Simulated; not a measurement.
# Angle-resolved view of the (001) face of ScSi2 (slab Sc3Si4)

Aim: the bands that angle-resolved photoemission would see on the (001) face of ScSi2 (slab Sc3Si4), and the vacuum level.

Main program and level: unnamed code; DFT, PBE, plane-wave PAW, default files, scalar-relativistic.

**1. Starting point**

It takes space group P6/mmm (No. 191, hexagonal). Conventional cell: a = 3.660 Å, b = 3.660 Å, c = 3.870 Å, α = 90.00°, β = 90.00°, γ = 120.00°. Nearest to Sc lie 12 Si at 2.87 Å. Nearest to Si lie 3 Si at 2.11 Å and 6 Sc at 2.87 Å. Farther neighbours are not listed.

**2. The crystal that the slab is cut from**

The crystal itself, as given and without relaxation, is the reference for what the surface changes.

Contents of input.yaml:

```yaml
crystal:
  lattice:
    - [3.66, 0.0, 0.0]
    - [-1.83, 3.1696529779, 0.0]
    - [0.0, 0.0, 3.87]
  atoms:
    - { symbol: Sc, position: [0.0, 0.0, 0.0] }
    - { symbol: Si, position: [0.6666666667, 0.3333333333, 0.5] }
    - { symbol: Si, position: [0.3333333333, 0.6666666667, 0.5] }
kpoints:
  mp_grid: { grid: [6, 6, 6] }
scf:
  occupations: { method: fermi_dirac, width: 0.05 }
  n_extra_bands: 4
hamiltonian:
  xc: pbe
  pseudopotentials: { kind: paw }
output:
  forces: true
  stress: true
```

Started as:

```sh
$ dft run input.yaml --threads 2 --pin off --max-ram 4096MiB --backend cpu --events-out ev --progress --plain --runs-dir out
```

Numbers of over 12 decimals in the logs are rounded to 6 here.

The program printed:

```text
scf.n_extra_bands = 4 over 10 filled bands (N_el = 19.0): the run solves 14 bands
Engine: dft, aarch64-unknown-linux-gnu
Pseudopotentials: kind: paw
Pseudopotential: Sc, paw, valence charge 11, recommended cutoff 420 eV (normal), Sc.paw
Pseudopotential: Si, paw, valence charge 4, recommended cutoff 420 eV (normal), Si.paw
Functional definition: PBE
  parameter kappa = 0.804
  parameter beta = 0.066725
  exchange = pbe_x(kappa = kappa, mu = beta*pi^2/3)
  correlation = pbe_c(beta = beta)
Crystal: 3 atoms, lattice volume = 44.896 Å³
Basis set: ecut = 420 eV, 877 PW (Γ), exchange–correlation on 50×50×54 points (8 copies of the dense FFT grid, shifted against one another)
Bands: 14, of which v1, the nominal top of the filled ones, is band 10 counted from 1 (9 counted from 0)
Symmetry: 24 space group operations
Space group: P6/mmm (ITA 191), of the structure as read, at distance tolerance 3.6e-5 Å
k-points: 28 of 216
Non-local potential: Sc, projectors of the file, l = 0: 3, l = 1: 2, l = 2: 3, l = 3: 1
Non-local potential: Si, projectors of the file, l = 0: 2, l = 1: 2, l = 2: 2
PAW form: soft (Blöchl's): semilocal exchange-correlation on the pseudo side does not see the compensation charge
PAW one-centre angular grid: Sc, 590 points (default); XC on 64 Gauss nodes
PAW one-centre angular grid: Si, 110 points (default); XC on 64 Gauss nodes
Initial density: superposition of atomic densities (neutral atoms: chi_scale 0, normalization atom), corrected by the library's trained network
Initial wavefunctions: pseudopotential atomic-orbital guess
Functional: x = pbe(κ = 0.804, μ = 0.219515), c = pbe(β = 0.066725)
SCF iter   1: F=—  HF=-3407.712152 eV  |F-HF|=—  |Δ(HF+E_count)|=         —  Δρ=2.11e-3  dr2=3.22e-3  ethr=1.77e-3  ⟨swp⟩=5.3  Hψ=2292  notcnv=0
preconditioner: auto → none  [insulator: Δε(μ)=0.173 eV  Ē_g=7.621 eV  σ=0.050 eV  W_gap=0.58  n_scr=8 (ndim 8)  ℏωp=18.4 eV  f_vac=0.000  D(μ)=1.78/eV (n_scr^D=20)  ε∞_Penn≈6.8]
SCF iter   2: F=—  HF=-3407.711478 eV  |F-HF|=—  |Δ(HF+E_count)|=   6.74e-4  Δρ=6.95e-4  dr2=1.29e-4  ethr=1.69e-5  ⟨swp⟩=1.8  Hψ=689  notcnv=0
SCF iter   3: F=—  HF=-3407.711529 eV  |F-HF|=—  |Δ(HF+E_count)|=   5.09e-5  Δρ=3.11e-4  dr2=2.21e-5  ethr=6.77e-7  ⟨swp⟩=1.7  Hψ=459  notcnv=0
SCF iter   4: F=—  HF=-3407.711476 eV  |F-HF|=—  |Δ(HF+E_count)|=   5.27e-5  Δρ=2.36e-5  dr2=1.72e-7  ethr=1.16e-7  ⟨swp⟩=2.3  Hψ=510  notcnv=0
iter 5 did not close the SCF: its close was put off for the readings that it lacked (scf_convergence_deferred on its scf_iter line)
SCF iter   5: F=-3407.711476 eV  HF=-3407.711476 eV  |F-HF|=1.67e-9  |Δ(HF+E_count)|=   8.63e-8  Δρ=3.97e-6  dr2=5.50e-9  ethr=9.03e-10  ⟨swp⟩=2.6  Hψ=641  notcnv=0
SCF iter   6: F=-3407.711476 eV  HF=-3407.711476 eV  |F-HF|=1.00e-11  |Δ(HF+E_count)|=  3.24e-10  Δρ=6.56e-7  dr2=1.03e-10  ethr=2.89e-11  ⟨swp⟩=1.6  Hψ=1140  notcnv=0
SCF 1 converged in 6 iterations: F = -3407.711476 eV  dr2 = 1.03e-10
  greatest PAW one-centre occupation: 0.998 electrons in one spin orbital (limit 2), on the Sc atom at site 0 (counted from 0), in its partial waves of l = 0
SCF converged after 6 iterations
Free energy (F): -3407.711476 eV
Harris-Foulkes:  -3407.711476 eV  (|F-HF|=1.00e-11)
Internal energy: -3407.697218 eV  (E = F + TS)
E sigma→0 (E₀):  -3407.704347 eV
Entropy (-TS):   -0.014258 eV (-4.753 meV/atom)
Fermi energy:    12.765423 eV
--- Per-component energies (eV) ---
  E_band       = -90.591941
  E_kinetic    = 357.234451
  E_local      = -842.263961  (includes V_loc(G=0)·N_el)
  E_nonlocal   = 137.893071
  E_hartree    = 305.417810
  E_xc         = -221.610632
  E_vxc        = -231.824129  (∫ρ·V_xc dr)
  E_paw        = -1982.362939  (= ΣΔE_a)
  E_vpaw       = -122.467064  (= ΣTr[D̂ρ^β])
  E_aug_tail   = 0.000020  (compensation charges beyond the density's cutoff)
  E_ewald      = -1162.005037
  E_smearing   = -0.014258  (= −TS)
  E_closure    = -0.000000  (closes the sum)
  Σ components = -3407.711476   (vs F -3407.711476, Δ=0.00e0)
--- Forces (eV/Å), atoms counted from 1 ---
  atom   1  Sc     0.00000000     0.00000000     0.00000000
  atom   2  Si     0.00000000     0.00000000     0.00000000
  atom   3  Si    -0.00000000    -0.00000000     0.00000000
  max |Σ_I F_I| component: 9.25e-18 eV/Å
--- Stress (GPa, compression-positive) ---
       37.149372       0.000000       0.000000
       -0.000000      37.149372       0.000000
        0.000000       0.000000       1.180302
  P = ⅓ Tr σ = 25.1597 GPa (251.597 kbar)
```

Wall time 0.77 s (2 threads of Arm Neoverse V1, shared host); peak memory 0.3 GiB.

In the SCF lines HF is the Harris–Foulkes energy and dr2 the Hartree energy of the density residual, in eV; the loop may stop once dr2 is under the threshold and the program's other checks hold. Hψ counts applications of the Hamiltonian.

This step gave:

| Quantity | Value |
| --- | --- |
| free energy | -3407.7115 eV |
| energy at zero smearing | -3407.7043 eV |
| smearing term TS | 0.01426 eV |
| Fermi energy | 12.77 eV |
| symmetry operations | 24 |
| pressure | 25.16 GPa |

At this lattice the functional leaves a pressure of 25.2 GPa, which widens the bands against the functional's own equilibrium.

The run ends at a pressure of 25.16 GPa.

**3. Relaxing the atoms**

System of this step: Sc3Si4. The cell holds 7 atoms: 3 Sc and 4 Si. Its edges and angles: a = 3.660 Å, b = 3.660 Å, c = 21.740 Å, α = 90.0°, β = 90.0°, γ = 120.0°. It derives from ScSi2. How the cell was made: not stoichiometric; both faces alike. Regions: L1, 1 atom (1 Sc); L2, 2 atoms (2 Si); L3, 1 atom (1 Sc); rest, 3 atoms (2 Si and 1 Sc). Vacuum lies along c.

The cut or typed positions aren't at rest, and spectra shift with geometry, so the relaxation comes first. 1 atoms are held to stand for the bulk.

Contents of input.yaml:

```yaml
crystal:
  lattice:
    - [3.66, 0.0, 0.0]
    - [-1.83, 3.1696529779, 0.0]
    - [0.0, 0.0, 21.74]
  atoms:
    - { symbol: Sc, position: [0.0, 0.0, 0.678012879] }
    - { symbol: Si, position: [0.333333333, 0.666666667, 0.58900644] }
    - { symbol: Si, position: [0.666666667, 0.333333333, 0.58900644] }
    - { symbol: Sc, position: [0.0, 0.0, 0.5] }
    - { symbol: Si, position: [0.333333333, 0.666666667, 0.41099356] }
    - { symbol: Si, position: [0.666666667, 0.333333333, 0.41099356] }
    - { symbol: Sc, position: [0.0, 0.0, 0.321987121] }
kpoints:
  mp_grid: { grid: [12, 12, 1] }
scf:
  occupations: { method: fermi_dirac, width: 0.05 }
  n_extra_bands: 8
hamiltonian:
  xc: pbe
  pseudopotentials: { kind: paw }
output:
  forces: true
  write_potential: true
  volumetric_format: []
relax:
  f_tol: 0.03
  max_steps: 45
  constraints: [{ sites: [3] }]
```

The program printed:

```text
[...]
Crystal: 7 atoms, lattice volume = 252.204 Å³
Basis set: ecut = 420 eV, 4873 PW (Γ), exchange–correlation on 50×50×300 points (8 copies of the dense FFT grid, shifted against one another)
Bands: 33, of which v1, the nominal top of the filled ones, is band 25 counted from 1 (24 counted from 0)
Symmetry: 24 space group operations
[...]
k-points: 19 of 144
[...]
SCF iter   1: F=—  HF=-8950.006107 eV  |F-HF|=—  |Δ(HF+E_count)|=         —  Δρ=4.19e-3  dr2=1.24e0  ethr=1.77e-3  ⟨swp⟩=8.3  Hψ=3498  notcnv=0
[...]
SCF iter   6: F=-8949.947375 eV  HF=-8949.947388 eV  |F-HF|=1.28e-5  |Δ(HF+E_count)|=   3.22e-6  Δρ=3.40e-5  dr2=1.82e-5  ethr=4.59e-8  ⟨swp⟩=14.0  Hψ=6327  notcnv=0
SCF 1 converged in 6 iterations: F = -8949.947375 eV  dr2 = 1.82e-5
[...]
relax step   1: F+E_penalty+E_count = -8949.94737496 eV  Δ(F+E_penalty+E_count) = +0.000e0 eV  max|allowed force component| = 7.409e-1 eV/Å  Δτ_max = 0.0000 Å  (6 SCF iters, dr2 threshold 2.25e-5 eV, accepted)
[...]
iter 1 solved again at ethr=1.99e-3 eV; its pass at ethr=3.10e-3 eV (dr2=9.75e-1 eV) is discarded
[...]
SCF iter   6: F=-8950.029260 eV  HF=-8950.029261 eV  |F-HF|=1.05e-6  |Δ(HF+E_count)|=   9.65e-6  Δρ=2.51e-5  dr2=4.84e-6  ethr=7.00e-8  ⟨swp⟩=13.9  Hψ=6007  notcnv=0
SCF 2 converged in 6 iterations: F = -8950.029260 eV  dr2 = 4.84e-6
  Residual-converged pass: ⟨swp⟩=1.1  Hψ=705  notcnv=0  max |occ|·‖R‖ = 7.1e-9 eV (tolerance 1.0e-8 eV)  dr2=4.84e-6  dr2_onsite=4.36e-8  max |Δocc| = 1.3e-10
relax step   2: F+E_penalty+E_count = -8950.02925999 eV  Δ(F+E_penalty+E_count) = -8.189e-2 eV  max|allowed force component| = 4.008e-1 eV/Å  Δτ_max = 0.1985 Å  (6 SCF iters, dr2 threshold 3.43e-5 eV, accepted)
SCF iter   1: F=—  HF=-8950.066817 eV  |F-HF|=—  |Δ(HF+E_count)|=         —  Δρ=2.62e-3  dr2=1.02e-1  ethr=1.71e-3  ⟨swp⟩=3.7  Hψ=1368  notcnv=0  defer=14
[...]
SCF iter   5: F=-8950.052755 eV  HF=-8950.052755 eV  |F-HF|=5.56e-7  |Δ(HF+E_count)|=   4.93e-6  Δρ=2.83e-5  dr2=4.79e-6  ethr=2.05e-8  ⟨swp⟩=13.9  Hψ=6277  notcnv=0
SCF 3 converged in 5 iterations: F = -8950.052755 eV  dr2 = 4.79e-6
relax step   3: F+E_penalty+E_count = -8950.05275474 eV  Δ(F+E_penalty+E_count) = -2.349e-2 eV  max|allowed force component| = 4.459e-3 eV/Å  Δτ_max = 0.0586 Å  (5 SCF iters, dr2 threshold 1.00e-5 eV, accepted)
[...]
SCF iter   4: F=-8950.052757 eV  HF=-8950.052757 eV  |F-HF|=2.24e-8  |Δ(HF+E_count)|=   3.53e-8  Δρ=1.43e-6  dr2=2.95e-8  ethr=2.04e-10  ⟨swp⟩=8.9  Hψ=4935  notcnv=0
SCF 4 converged in 4 iterations: F = -8950.052757 eV  dr2 = 2.95e-8
relax step   4: F+E_penalty+E_count = -8950.05275679 eV  Δ(F+E_penalty+E_count) = -2.049e-6 eV  max|allowed force component| = 4.104e-3 eV/Å  Δτ_max = 0.0000 Å  (4 SCF iters, accepted)
NSCF: frozen V_eff on 19 k-points
the band table was solved once a step of the walk had ended and its energy, with any forces and stress, was formed, with the checks that follow a solve (3638 applications of the Hamiltonian). They found nothing against the state; the energy, forces and stress were not computed again (output.eigenvalues in the input reference)
WARN: The output density's exchange-correlation potential varies sharply where the density is thin. Do not read a vacuum level from v_tot or v_xc, or from such a field of the output density. On a cell that repeats whose density bears no net charge and no dipole along the vacuum's axis use v_es (v_loc + v_h of the components); under efield.dipole_correction with no amplitude use v_es + v_field, which holds any externa [...]
SCF converged after 4 iterations
Free energy (F): -8950.052757 eV
[...]
Internal energy: -8950.012004 eV  (E = F + TS)
E sigma→0 (E₀):  -8950.032380 eV
Entropy (-TS):   -0.040753 eV (-5.822 meV/atom)
Fermi energy:    3.458090 eV
[...]
--- Forces (eV/Å), atoms counted from 1 ---
  atom   1  Sc     0.00000000    -0.00000000    -0.00145700
  atom   2  Si     0.00000000     0.00000000     0.00410361
  atom   3  Si    -0.00000000    -0.00000000     0.00410361
  atom   4  Sc    -0.00000000     0.00000000     0.00000000
  atom   5  Si     0.00000000     0.00000000    -0.00410361
  atom   6  Si    -0.00000000    -0.00000000    -0.00410361
  atom   7  Sc    -0.00000000     0.00000000     0.00145700
  max |Σ_I F_I| component: 4.63e-17 eV/Å
--- Band table (eV; the first three rows and the last of 19) ---
  k-point 0: bands = [... 21 lower, 2.4998, 2.4998, 2.8164, 3.2307, 3.2307, 3.3885, 3.9450, 3.9612, ... 4 higher]
  k-point 1: bands = [... 21 lower, 2.5624, 2.8227, 2.8318, 2.8474, 3.4048, 3.6761, 3.8613, 4.0527, ... 4 higher]
  k-point 2: bands = [... 21 lower, 2.4229, 2.4436, 2.8539, 3.0899, 3.5415, 3.8055, 4.2705, 4.2753, ... 4 higher]
  k-point 18: bands = [... 21 lower, 0.8163, 3.5959, 3.5959, 3.8328, 3.8328, 4.7589, 4.9378, 5.0835, ... 4 higher]
--- Relaxed structure (4 steps of the walk, 4 accepted, 0 SCFs on fresh bases) ---
  F+E_penalty+E_count = -8950.05275679 eV   max|allowed force component| = 4.104e-3 eV/Å
  atoms:
    - { symbol: Sc, position: [0, 0, 0.671576] }
    - { symbol: Si, position: [0.333333, 0.666667, 0.588790] }
    - { symbol: Si, position: [0.666667, 0.333333, 0.588790] }
    - { symbol: Sc, position: [0.0, 0.0, 0.500000] }
    - { symbol: Si, position: [0.333333, 0.666667, 0.411210] }
    - { symbol: Si, position: [0.666667, 0.333333, 0.411210] }
    - { symbol: Sc, position: [0, 0, 0.328424] }
```

Run time: 20 s. Hardware: 2 threads; peak memory 0.57 GiB.

Step by step:

| step | energy less that of the first step (eV) | largest force component (eV/Å) |
| --- | --- | --- |
| 1 | 0.0000 | 0.7409 |
| 2 | -0.0819 | 0.4008 |
| 3 | -0.1054 | 0.0045 |
| 4 | -0.1054 | 0.0041 |

Forces are held to the 24 operations that the run works with; a distortion that breaks them can't arise in this run.

The atoms that moved most (Å):

| atom | dx | dy | dz | length |
| --- | --- | --- | --- | --- |
| Sc1 | 0.000 | 0.000 | -0.140 | 0.140 |
| Sc7 | 0.000 | 0.000 | 0.140 | 0.140 |

The relaxed structure:

```cif
data_structure
_symmetry_space_group_name_H-M 'P 1'
_symmetry_Int_Tables_number 1
_cell_length_a 3.6600
_cell_length_b 3.6600
_cell_length_c 21.7400
_cell_angle_alpha 90.000
_cell_angle_beta 90.000
_cell_angle_gamma 120.000
_cell_volume 252.20
loop_
_atom_site_label
_atom_site_type_symbol
_atom_site_fract_x
_atom_site_fract_y
_atom_site_fract_z
_atom_site_occupancy
Sc1 Sc 0.00000 0.00000 0.67158 1
Si2 Si 0.33333 0.66667 0.58879 1
Si3 Si 0.66667 0.33333 0.58879 1
Sc4 Sc 0.00000 0.00000 0.50000 1
Si5 Si 0.33333 0.66667 0.41121 1
Si6 Si 0.66667 0.33333 0.41121 1
Sc7 Sc 0.00000 0.00000 0.32842 1
```

Numbers from this step:

```yaml
free_energy: -8950.0528 eV
energy_at_zero_smearing: -8950.0324 eV
smearing_term_ts: 0.04075 eV
fermi_energy: 3.458 eV
work_function_upper_face: 3.824 eV
work_function_lower_face: 3.824 eV
```

The relaxation ends 15 meV an atom lower, with a largest force component of 0.0041 eV/Å on the free atoms.

**4. Bands by layer**

This is the main run. States are solved along the surface zone's path and weighed by where they lie along the normal, since photoemission sees the top layers.

Contents of input.yaml:

```yaml
crystal:
  lattice:
    - [3.66, 0.0, 0.0]
    - [-1.83, 3.1696529779, 0.0]
    - [0.0, 0.0, 21.74]
  atoms:
    - { symbol: Sc, position: [0.0, 0.0, 0.6715763037] }
    - { symbol: Si, position: [0.3333333333, 0.6666666667, 0.5887903674] }
    - { symbol: Si, position: [0.6666666667, 0.3333333333, 0.5887903674] }
    - { symbol: Sc, position: [0.0, 0.0, 0.5] }
    - { symbol: Si, position: [0.3333333333, 0.6666666667, 0.4112096326] }
    - { symbol: Si, position: [0.6666666667, 0.3333333333, 0.4112096326] }
    - { symbol: Sc, position: [0.0, 0.0, 0.3284236963] }
kpoints:
  mp_grid: { grid: [12, 12, 1] }
scf:
  occupations: { method: fermi_dirac, width: 0.05 }
  n_extra_bands: 8
hamiltonian:
  xc: pbe
  pseudopotentials: { kind: paw }
output:
  forces: true
  write_potential: true
  volumetric_format: []
  efg: { contact_densities: true }
  dos:
    projected: true
    de: 0.05
    e_range: [-30, 12]
    method: { smearing: { sigma: 0.15, scheme: gaussian } }
  eigenstates:
    kpoints:
      - [0.33333333, 0.33333333, 0.0]
      - [0.31666667, 0.31666667, 0.0]
      - [0.3, 0.3, 0.0]
      - [0.28333333, 0.28333333, 0.0]
      - [0.26666667, 0.26666667, 0.0]
      - [0.25, 0.25, 0.0]
      # [... 40 more points ...]
      - [0.36666667, 0.26666667, 0.0]
      - [0.35, 0.3, 0.0]
    e_range: [-8.0, 4.0]
    unfold:
      supercell_matrix: [[1, 0, 0], [0, 1, 0], [0, 0, 1]]
      layers:
        axis: 3
        edges: [0.137994, 0.433245, 0.455497, 0.544503, 0.566755, 0.862006]
```

The program printed:

```text
[...]
Crystal: 7 atoms, lattice volume = 252.204 Å³
Basis set: ecut = 420 eV, 4873 PW (Γ), exchange–correlation on 50×50×300 points (8 copies of the dense FFT grid, shifted against one another)
Bands: 33, of which v1, the nominal top of the filled ones, is band 25 counted from 1 (24 counted from 0)
Symmetry: 24 space group operations
[...]
k-points: 19 of 144
[...]
SCF iter   1: F=—  HF=-8950.136064 eV  |F-HF|=—  |Δ(HF+E_count)|=         —  Δρ=5.04e-3  dr2=1.68e0  ethr=1.77e-3  ⟨swp⟩=8.1  Hψ=3503  notcnv=0
[...]
SCF iter   8: F=-8950.052757 eV  HF=-8950.052757 eV  |F-HF|=8.41e-9  |Δ(HF+E_count)|=   4.59e-8  Δρ=2.57e-6  dr2=1.98e-8  ethr=2.04e-10  ⟨swp⟩=18.4  Hψ=5633  notcnv=0
SCF 1 converged in 8 iterations: F = -8950.052757 eV  dr2 = 1.98e-8
[...]
SCF converged after 8 iterations
Free energy (F): -8950.052757 eV
[...]
Internal energy: -8950.012004 eV  (E = F + TS)
E sigma→0 (E₀):  -8950.032380 eV
Entropy (-TS):   -0.040753 eV (-5.822 meV/atom)
Fermi energy:    3.458162 eV
[...]
--- Forces (eV/Å), atoms counted from 1 ---
  atom   1  Sc    -0.00000000     0.00000000    -0.00150055
  atom   2  Si    -0.00000000     0.00000000     0.00404650
  atom   3  Si    -0.00000000    -0.00000000     0.00404650
  atom   4  Sc     0.00000000    -0.00000000     0.00000000
  atom   5  Si    -0.00000000     0.00000000    -0.00404650
  atom   6  Si    -0.00000000    -0.00000000    -0.00404650
  atom   7  Sc     0.00000000    -0.00000000     0.00150055
  max |Σ_I F_I| component: 1.85e-16 eV/Å
--- PAW observables at the nuclei: V_zz in 10²¹ V/m², potentials from the cell's mean, atoms counted from 1 ---
  atom   1  Sc V_zz =    +1.584897   η = 0.0000   by run symmetry: allowed
            electrostatic potential = -2361.949901 V   contact ρ = 48556.577488 e/Å³
  atom   2  Si V_zz =    +0.800269   η = 0.0000   by run symmetry: allowed
            electrostatic potential = -1355.048879 V   contact ρ = 12808.960548 e/Å³
  atom   3  Si V_zz =    +0.800269   η = 0.0000   by run symmetry: allowed
            electrostatic potential = -1355.048879 V   contact ρ = 12808.960548 e/Å³
  atom   4  Sc V_zz =    -0.277587   η = 0.0000   by run symmetry: allowed
            electrostatic potential = -2362.383177 V   contact ρ = 48552.598246 e/Å³
  atom   5  Si V_zz =    +0.800269   η = 0.0000   by run symmetry: allowed
            electrostatic potential = -1355.048879 V   contact ρ = 12808.960548 e/Å³
  atom   6  Si V_zz =    +0.800269   η = 0.0000   by run symmetry: allowed
            electrostatic potential = -1355.048879 V   contact ρ = 12808.960548 e/Å³
  atom   7  Sc V_zz =    +1.584897   η = 0.0000   by run symmetry: allowed
            electrostatic potential = -2361.949901 V   contact ρ = 48556.577488 e/Å³
--- Band table (eV; the first three rows and the last of 19) ---
  k-point 0: bands = [... 21 lower, 2.4999, 2.4999, 2.8165, 3.2308, 3.2308, 3.3886, 3.9450, 3.9613, ... 4 higher]
  k-point 1: bands = [... 21 lower, 2.5625, 2.8228, 2.8318, 2.8475, 3.4049, 3.6761, 3.8613, 4.0528, ... 4 higher]
  k-point 2: bands = [... 21 lower, 2.4229, 2.4437, 2.8540, 3.0900, 3.5415, 3.8056, 4.2706, 4.2753, ... 4 higher]
  k-point 18: bands = [... 21 lower, 0.8163, 3.5960, 3.5960, 3.8328, 3.8328, 4.7590, 4.9379, 5.0836, ... 4 higher]
```

The job ended after 18 s (2 threads; peak memory 0.61 GiB).

This step gave:

* zero of energy: Fermi level
* share of occupied states in no projected shell: 0.0125 of the occupied states in the window
* DOS at the Fermi level: 5.060 states/eV/cell

A(k,E), total over k along the path and E. Zero: Fermi level.

Values in eV⁻¹, 12 rows by 16 columns, each cell a mean:
```
2.27 2.15 1.86 2.48 3.89 3.14 2.58 2.71 3.93 4.57 3.33 2.26 2.20 2.34 2.40 2.27
3.68 3.24 3.11 2.71 2.19 3.50 4.10 4.14 3.32 2.31 1.67 2.11 2.19 2.48 3.05 3.60
0.89 1.69 2.27 3.16 4.60 4.47 3.97 3.96 3.16 2.23 2.09 1.45 1.19 1.13 1.20 0.95
0.28 0.50 1.60 2.35 1.56 1.39 2.03 1.77 2.14 2.49 1.22 0.57 0.50 0.72 0.68 0.28
0.71 1.14 1.16 0.80 0.99 1.23 1.33 1.28 1.24 1.43 2.30 1.87 1.48 1.66 1.06 0.67
2.13 1.42 0.52 0.23 0.29 0.77 2.25 1.41 0.46 0.35 0.65 1.59 1.55 1.05 1.43 2.11
1.82 1.27 0.82 0.32 0.74 2.60 2.53 2.88 1.87 0.74 0.62 1.29 2.21 2.25 2.02 1.91
0.31 0.92 0.90 1.44 2.25 1.63 0.43 0.92 1.72 2.43 2.55 2.05 1.68 0.92 0.49 0.29
0.13 0.24 1.20 2.15 2.12 1.30 1.02 1.08 2.01 0.98 1.40 1.60 1.56 1.36 0.22 0.13
0.21 0.62 1.71 1.61 1.63 0.40 0.35 0.36 0.81 1.92 0.51 0.20 0.20 0.93 0.99 0.21
1.27 1.52 0.57 1.39 0.65 0.96 0.96 0.97 0.84 1.18 0.51 0.09 0.08 0.14 1.20 1.30
0.91 0.29 1.03 0.60 0.12 0.16 0.22 0.19 0.13 0.26 1.18 0.08 0.05 0.06 0.19 0.88
```
Columns: k along the path (Å⁻¹) from 0 to 2.71; rows upwards: E (eV) from -7.7 to 1.40.

(Continued in part 2 of 3.)

[Logs are printed without paths, hosts, clocks, repeated set-up lines and the standing remarks that a program may print on its own settings, such as how far it seeks lower states.]

[Hosts, paths, dates, database ids (printed as entryN), source tags and the programs' standing remarks are cut or masked in the printed files.]

[Maps of the electrostatic potential energy from the program leave out the sawtooth potential of an applied field or a dipole correction, so their vacuum need not be flat; work functions include it.]
